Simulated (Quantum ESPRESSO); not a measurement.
Computed results, one entry a study.

CdF2 (Fm-3m): cell and dielectric tensors by ph.x. Symmetry: Fm-3m, No. 225, cubic system. Conventional cell: a = 5.385 Å, b = 5.385 Å, c = 5.385 Å, α = 90.00°, β = 90.00°, γ = 90.00°. Cd has 8 F at 2.33 Å nearest. Nearest to F lie 4 Cd at 2.33 Å. Farther neighbours and most contacts between anions are not listed. The calculation used Quantum ESPRESSO plane-wave DFT, PBEsol, GBRV 1.5 PBEsol potentials; DFPT dielectric tensors, Born charges and zone-centre modes of the host (and 1 further level or step) in Quantum ESPRESSO 7.5, with pp set GBRV 1.5 PBEsol, k points 8x8x8 Gamma-centred, cutoff 544.228 eV, 17 bands, potential files F: f_pbesol_v1.4.uspp.F.UPF, Cd: cd_pbesol_v1.uspp.F.UPF, valence F: 7.0, Cd: 12.0 e, potential kinds F: us, Cd: us, cell from relaxed with Quantum ESPRESSO at this level in an earlier run in one of its runs. The electronic dielectric constant, mean is 2.90 and the static dielectric constant, mean is 8.38. The lowest optical mode is 221 cm⁻¹ and the highest optical mode without the long-range field is 304 cm⁻¹. It took 2 runs, 1.9 min in all on 4 MPI ranks of Arm Neoverse V1, shared host (the runs of this entry). The electrons alone screen by 2.90 on average and the ions raise this to 8.38, so the ions give 65 % of the static constant. All optical modes are real, so the cell is stable against zone-centre distortions; other wavevectors weren't tested.

[Hosts, paths, dates, database ids (printed as entryN), source tags and the programs' standing remarks are cut or masked in the printed files.]
